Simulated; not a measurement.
# Magnetic state of CeCl3 from several starts

A self-consistent run ends on one state, which hangs on the start. Several orders of CeCl3 are therefore started and their energies compared.

Method: PBE with U = 6 eV on Ce f; plane-wave spin-polarised DFT, collinear, default PAW files, self-consistent single point.

In doubt: a part-filled 4f shell, where there is one, can sit in one of many states, so energies may not be the lowest and differences between runs may mislead.

**1. The structure**

It takes space group P6_3/m (No. 176, hexagonal). The conventional cell has a = 7.505 Å, b = 7.505 Å, c = 4.298 Å, α = 90.00°, β = 90.00°, γ = 120.00°. Nearest to Ce lie 9 Cl at 2.92 to 2.96 Å. Nearest to Cl lie 3 Ce at 2.92 to 2.96 Å. Farther neighbours and most contacts between anions are not listed.

**2. Start 1: ferro ++**

A self-consistent run from these starting moments shows which magnetic state they lead to.

All moments start parallel, the simplest order.

File input.yaml:

```yaml
crystal:
  lattice:
    - [7.5045306358, 0.0, 0.0]
    - [-3.7522653179, 6.4991141741, 0.0]
    - [0.0, 0.0, 4.29801741]
  atoms:
    - { symbol: Ce, position: [0.66666667, 0.33333333, 0.75], spin: 1.0 }
    - { symbol: Ce, position: [0.33333333, 0.66666667, 0.25], spin: 1.0 }
    - { symbol: Cl, position: [0.91462045, 0.61128523, 0.25] }
    - { symbol: Cl, position: [0.08537955, 0.38871477, 0.75] }
    - { symbol: Cl, position: [0.61128523, 0.69666478, 0.75] }
    - { symbol: Cl, position: [0.38871477, 0.30333522, 0.25] }
    - { symbol: Cl, position: [0.30333522, 0.91462045, 0.75] }
    - { symbol: Cl, position: [0.69666478, 0.08537955, 0.25] }
magnetization:
  spin_polarized: true
kpoints:
  mp_grid: { grid: [4, 4, 6] }
hamiltonian:
  xc: pbe
  hubbard: { sites: [{ species: Ce, l: f, u_eff: 6.0 }] }
scf:
  occupations: { method: fermi_dirac, width: 0.1 }
checkpoint:
  write: ground.run
  compress: false
  write_wavefunctions: false
  write_every: 100000
```

Launch:

```bash
$ dft run input.yaml --threads 4 --pin off --max-ram 8192MiB --backend cpu --events-out ev --progress --plain --runs-dir out
```

Numbers of over 12 decimals in the logs are rounded to 6 here.

The log of the run:

```text
Ce: projections on atomic orbitals take those of the free atom [Kr 4d10] 4f1 5s2 5p6 5d1 6s2, of charge +0.00 (hamiltonian.pseudopotentials.projection_atoms); the dataset's partial waves leave at most 1.4e-5 of an orbital's norm unspanned inside its sphere
Cl: projections on atomic orbitals take those of the free atom [Ne] 3s2 3p5, of charge +0.00 (hamiltonian.pseudopotentials.projection_atoms); the dataset's partial waves leave at most 2.1e-7 of an orbital's norm unspanned inside its sphere
band count auto-derived: 52 (N_el = 66.0; filled up to band 33; 42 by the electrons, moments and atoms)
Engine: dft, x86_64-unknown-linux-gnu
Pseudopotentials: kind: paw
Pseudopotential: Ce, paw, valence charge 12, recommended cutoff 420 eV (normal), Ce.paw
Pseudopotential: Cl, paw, valence charge 7, recommended cutoff 420 eV (normal), Cl.paw
Functional definition: PBE
  parameter kappa = 0.804
  parameter beta = 0.066725
  exchange = pbe_x(kappa = kappa, mu = beta*pi^2/3)
  correlation = pbe_c(beta = beta)
Crystal: 8 atoms, lattice volume = 209.626 Å³
Basis set: ecut = 420 eV, 4071 PW (Γ)
Bands: 59, of which v1, the nominal top of the filled ones, is band 33 counted from 1 (32 counted from 0)
Symmetry: 12 space group operations
Space group: P63/m (ITA 176), of the structure as read, at distance tolerance 5.9e-5 Å
Magnetic group: BNS 176.143 (UNI 1373), of the structure as read, at distance tolerance 5.9e-5 Å
k-points: 16 of 96
Non-local potential: Ce, projectors of the file, l = 0: 3, l = 1: 2, l = 2: 2, l = 3: 3
Non-local potential: Cl, projectors of the file, l = 0: 2, l = 1: 2, l = 2: 2
PAW form: soft (Blöchl's): semilocal exchange-correlation on the pseudo side does not see the compensation charge
PAW one-centre angular grid: Ce, 590 points (default); XC on 64 Gauss nodes
PAW one-centre angular grid: Cl, 110 points (default); XC on 64 Gauss nodes
Initial density: superposition of atomic densities (chi_scale 0.1, normalization cell, long waves kept (reshape's long-wave potential 0.07 eV rms))
Initial wavefunctions: pseudopotential atomic-orbital guess
Functional: x = pbe(κ = 0.804, μ = 0.219515), c = pbe(β = 0.066725)
SCF iter   1: F=—  HF=-19647.333657 eV  |F-HF|=—  |Δ(HF+E_count)|=         —  Δρ=6.21e-2 (↑2.66e-2 ↓6.21e-2)  dr2=8.50e0  dr2_m=1.15e0  M=2.000 μB ∫|m|=2.072 μB  β_m=0.30  ethr=3.10e-3  ⟨swp⟩=6.5  Hψ=7917  notcnv=0  defer=61
preconditioner: auto → Resta (q_TF=auto, 2.250 Å⁻¹)  ε∞=4.0  [insulator: Δε(μ)=3.260 eV  Ē_g=11.678 eV  σ=0.100 eV  W_gap=1.00  n_scr=44 (ndim 8)  ℏωp=20.2 eV  f_vac=0.069  D(μ)=0.00/eV (n_scr^D=0)  ε∞_Penn≈4.0]
spin=Collinear: Resta preconditioning applied to the charge; magnetization (m = ρ↑ − ρ↓) channel mixes plain (no charge-response kernel on spin).
SCF iter   2: F=—  HF=-19645.858413 eV  |F-HF|=—  |Δ(HF+E_count)|=    1.48e0  Δρ=4.28e-2 (↑1.69e-2 ↓4.28e-2)  dr2=3.08e0  dr2_m=5.79e-1  M=2.000 μB ∫|m|=2.048 μB  β_m=0.54  ethr=3.10e-3  ⟨swp⟩=3.9  Hψ=3879  notcnv=0  defer=3
SCF iter   3: F=—  HF=-19645.198789 eV  |F-HF|=—  |Δ(HF+E_count)|=   6.60e-1  Δρ=7.42e-3 (↑3.85e-3 ↓7.42e-3)  dr2=1.32e-1  dr2_m=2.08e-2  M=2.000 μB ∫|m|=2.023 μB  β_m=0.62  ethr=3.10e-3  ⟨swp⟩=3.3  Hψ=4679  notcnv=0
SCF iter   4: F=—  HF=-19645.224191 eV  |F-HF|=—  |Δ(HF+E_count)|=   2.54e-2  Δρ=1.37e-3 (↑1.37e-3 ↓9.75e-4)  dr2=1.79e-2  dr2_m=2.10e-4  M=2.000 μB ∫|m|=2.043 μB  β_m=0.81  ethr=2.00e-4  ⟨swp⟩=2.4  Hψ=3838  notcnv=0
SCF iter   5: F=—  HF=-19645.233830 eV  |F-HF|=—  |Δ(HF+E_count)|=   9.64e-3  Δρ=3.27e-4 (↑2.65e-4 ↓3.27e-4)  dr2=1.32e-3  dr2_m=1.60e-5  M=2.000 μB ∫|m|=2.060 μB  β_m=0.90  ethr=2.71e-5  ⟨swp⟩=2.0  Hψ=3725  notcnv=0
SCF iter   6: F=—  HF=-19645.235646 eV  |F-HF|=—  |Δ(HF+E_count)|=   1.82e-3  Δρ=9.45e-5 (↑9.45e-5 ↓7.36e-5)  dr2=1.06e-4  dr2_m=5.28e-6  M=2.000 μB ∫|m|=2.071 μB  β_m=0.95  ethr=2.00e-6  ⟨swp⟩=2.0  Hψ=3184  notcnv=0
SCF iter   7: F=—  HF=-19645.235766 eV  |F-HF|=—  |Δ(HF+E_count)|=   1.20e-4  Δρ=2.88e-5 (↑2.88e-5 ↓1.99e-5)  dr2=7.75e-6  dr2_m=2.78e-7  M=2.000 μB ∫|m|=2.073 μB  β_m=0.98  ethr=1.60e-7  ⟨swp⟩=2.0  Hψ=2815  notcnv=0
Symmetry: 6 space group operations
k-points: 16 of 96 (time reversal used)
Initial density: handed on by an earlier stage of this run
SCF iter   1: F=—  HF=-19645.288464 eV  |F-HF|=—  |Δ(HF+E_count)|=         —  Δρ=1.31e-2 (↑1.31e-2 ↓4.87e-4)  dr2=7.07e-2  dr2_m=8.77e-2  M=2.000 μB ∫|m|=2.127 μB  ethr=1.52e-6  ⟨swp⟩=9.2  Hψ=11540  notcnv=0  defer=85
iteration 1: the SCF starts in the orbital order of the open f shells that the search before it chose, by its bands or by converging an SCF in each of two, with that order's moments; no other order was found more than 0.2 meV higher (one found slightly lower counts as degenerate)
preconditioner: auto → Resta (q_TF=auto, 2.250 Å⁻¹)  ε∞=3.9  [insulator: Δε(μ)=4.276 eV  Ē_g=11.839 eV  σ=0.100 eV  W_gap=1.00  n_scr=44 (ndim 8)  ℏωp=20.2 eV  f_vac=0.092  D(μ)=0.00/eV (n_scr^D=0)  ε∞_Penn≈3.9]
spin=Collinear: Resta preconditioning applied to the charge; magnetization (m = ρ↑ − ρ↓) channel mixes plain (no charge-response kernel on spin).
SCF iter   2: F=—  HF=-19645.298767 eV  |F-HF|=—  |Δ(HF+E_count)|=   1.03e-2  Δρ=6.66e-4 (↑2.62e-4 ↓6.66e-4)  dr2=4.01e-4  dr2_m=2.61e-4  M=2.000 μB ∫|m|=2.149 μB  β_m=0.30  ethr=1.52e-6  ⟨swp⟩=4.2  Hψ=6241  notcnv=0
SCF iter   3: F=—  HF=-19645.298901 eV  |F-HF|=—  |Δ(HF+E_count)|=         —  Δρ=4.85e-4 (↑1.82e-4 ↓4.85e-4)  dr2=1.85e-4  dr2_m=1.42e-4  M=2.000 μB ∫|m|=2.150 μB  β_m=0.30  ethr=6.07e-7  ⟨swp⟩=1.0  Hψ=1897  notcnv=0
Mixer restart at iter 3: flushing history
SCF iter   4: F=—  HF=-19645.298985 eV  |F-HF|=—  |Δ(HF+E_count)|=   8.40e-5  Δρ=3.55e-4 (↑1.28e-4 ↓3.55e-4)  dr2=9.12e-5  dr2_m=7.81e-5  M=2.000 μB ∫|m|=2.151 μB  β_m=0.65  ethr=2.81e-7  ⟨swp⟩=1.0  Hψ=1888  notcnv=0
SCF iter   5: F=—  HF=-19645.299101 eV  |F-HF|=—  |Δ(HF+E_count)|=   1.16e-4  Δρ=2.15e-5 (↑1.58e-5 ↓2.15e-5)  dr2=6.41e-7  dr2_m=4.88e-7  M=2.000 μB ∫|m|=2.153 μB  β_m=0.78  ethr=1.38e-7  ⟨swp⟩=2.3  Hψ=2794  notcnv=0
SCF iter   6: F=-19645.299102 eV  HF=-19645.299102 eV  |F-HF|=3.21e-8  |Δ(HF+E_count)|=   1.14e-6  Δρ=3.02e-6 (↑3.02e-6 ↓2.98e-6)  dr2=4.24e-8  dr2_m=3.59e-9  M=2.000 μB ∫|m|=2.154 μB  ethr=1.52e-10  ⟨swp⟩=4.7  Hψ=8107  notcnv=0
SCF 1 converged in 6 iterations: F = -19645.299102 eV  dr2 = 4.24e-8
  greatest PAW one-centre occupation: 0.981 electrons in one spin orbital (limit 2), on the Ce atom at site 1 (counted from 0), in its partial waves of l = 0
SCF converged after 13 iterations (7 of them in the search for the orbital order of the open f shells)
Magnetization: 2.0000 μB (34.0000 up, 32.0000 down)
Absolute magnetization: 2.1157 μB (∫|ρ↑−ρ↓|, with the PAW one-centre terms)
Spin contamination: 0.0017 ħ² per cell (⟨S²⟩ above its minimum at these occupations)
Per-site moments (μB) at R_I (Å): [(0.981178, 1.206188), (0.981178, 1.206188), (-0.00556635, 1.206188), (-0.00556635, 1.206188), (-0.00556635, 1.206188), (-0.00556635, 1.206188), (-0.00556635, 1.206188), (-0.00556635, 1.206188)]
Free energy (F): -19645.299102 eV
Harris-Foulkes:  -19645.299102 eV  (|F-HF|=3.21e-8)
Internal energy: -19645.299102 eV  (E = F + TS)
E sigma→0 (E₀):  -19645.299102 eV
Fermi energy:    6.701392 eV
--- Per-component energies (eV) ---
  E_band       = -239.934147
  E_kinetic    = 1702.845166
  E_local      = -2799.185216  (includes V_loc(G=0)·N_el)
  E_nonlocal   = 94.033373
  E_hartree    = 953.143067
  E_xc         = -1088.959068
  E_vxc        = -1227.163101  (∫ρ·V_xc dr)
  E_hubbard    = 0.592166  (on-site DFT+U / exact-exchange correction)
  E_vhub       = -5.402086  (the Hubbard potential's part of the band-sum identity)
  E_paw        = -14915.244746  (= ΣΔE_a)
  E_vpaw       = 88.652715  (= ΣTr[D̂ρ^β])
  E_aug_tail   = 0.000540  (compensation charges beyond the density's cutoff)
  E_ewald      = -3592.524384
  E_smearing   = -0.000000  (= −TS)
  E_closure    = -0.000000  (closes the sum)
  Σ components = -19645.299102   (vs F -19645.299102, Δ=0.00e0)
--- Band table (eV; the first three rows and the last of 32) ---
  k-point 0 ↑: bands = [... 29 lower, 3.5836, 3.9571, 4.3570, 4.4047, 4.4047, 8.7652, 9.1456, 9.1456, ... 22 higher]
  k-point 1 ↑: bands = [... 29 lower, 3.6280, 3.9262, 3.9892, 4.2618, 4.2624, 8.9123, 9.1401, 9.1582, ... 22 higher]
  k-point 2 ↑: bands = [... 29 lower, 3.7521, 3.7549, 3.7835, 4.0851, 4.0855, 9.2201, 9.2840, 9.3060, ... 22 higher]
  k-point 15 ↓: bands = [... 29 lower, 4.0233, 4.1360, 4.1360, 9.8236, 9.8236, 9.8564, 9.8564, 9.8956, ... 22 higher]
Occupation matrices written to <dir>
```

Run time: 31 s. Hardware: 4 threads of AMD EPYC 7R43, shared host; peak memory 0.83 GiB.

Reading the cycles: dr2 is the Hartree energy of the density residual (eV), the measure of convergence; HF is the Harris–Foulkes estimate of the energy, which meets the free energy F at convergence.

Site moment by atom:

```tsv
atom	site moment (μB)
Ce1	0.981
Ce2	0.981
Cl3	-0.006
Cl4	-0.006
Cl5	-0.006
Cl6	-0.006
Cl7	-0.006
Cl8	-0.006
```

The run ends ferromagnetic, with moments up to 0.981 μB.

(Part 1 of 4 ends here.)

[Logs and program files are shortened in this print: banners, set-up blocks, solver, clock and traceback lines can be left out without a mark of their own.]

[Logs are printed without paths, hosts, clocks, repeated set-up lines and the standing remarks that a program may print on its own settings, such as how far it seeks lower states.]

[Hosts, paths, dates, database ids (printed as entryN), source tags and the programs' standing remarks are cut or masked in the printed files.]

[Where a cell is said to come from a database of computed structures, the database is the Materials Project.]
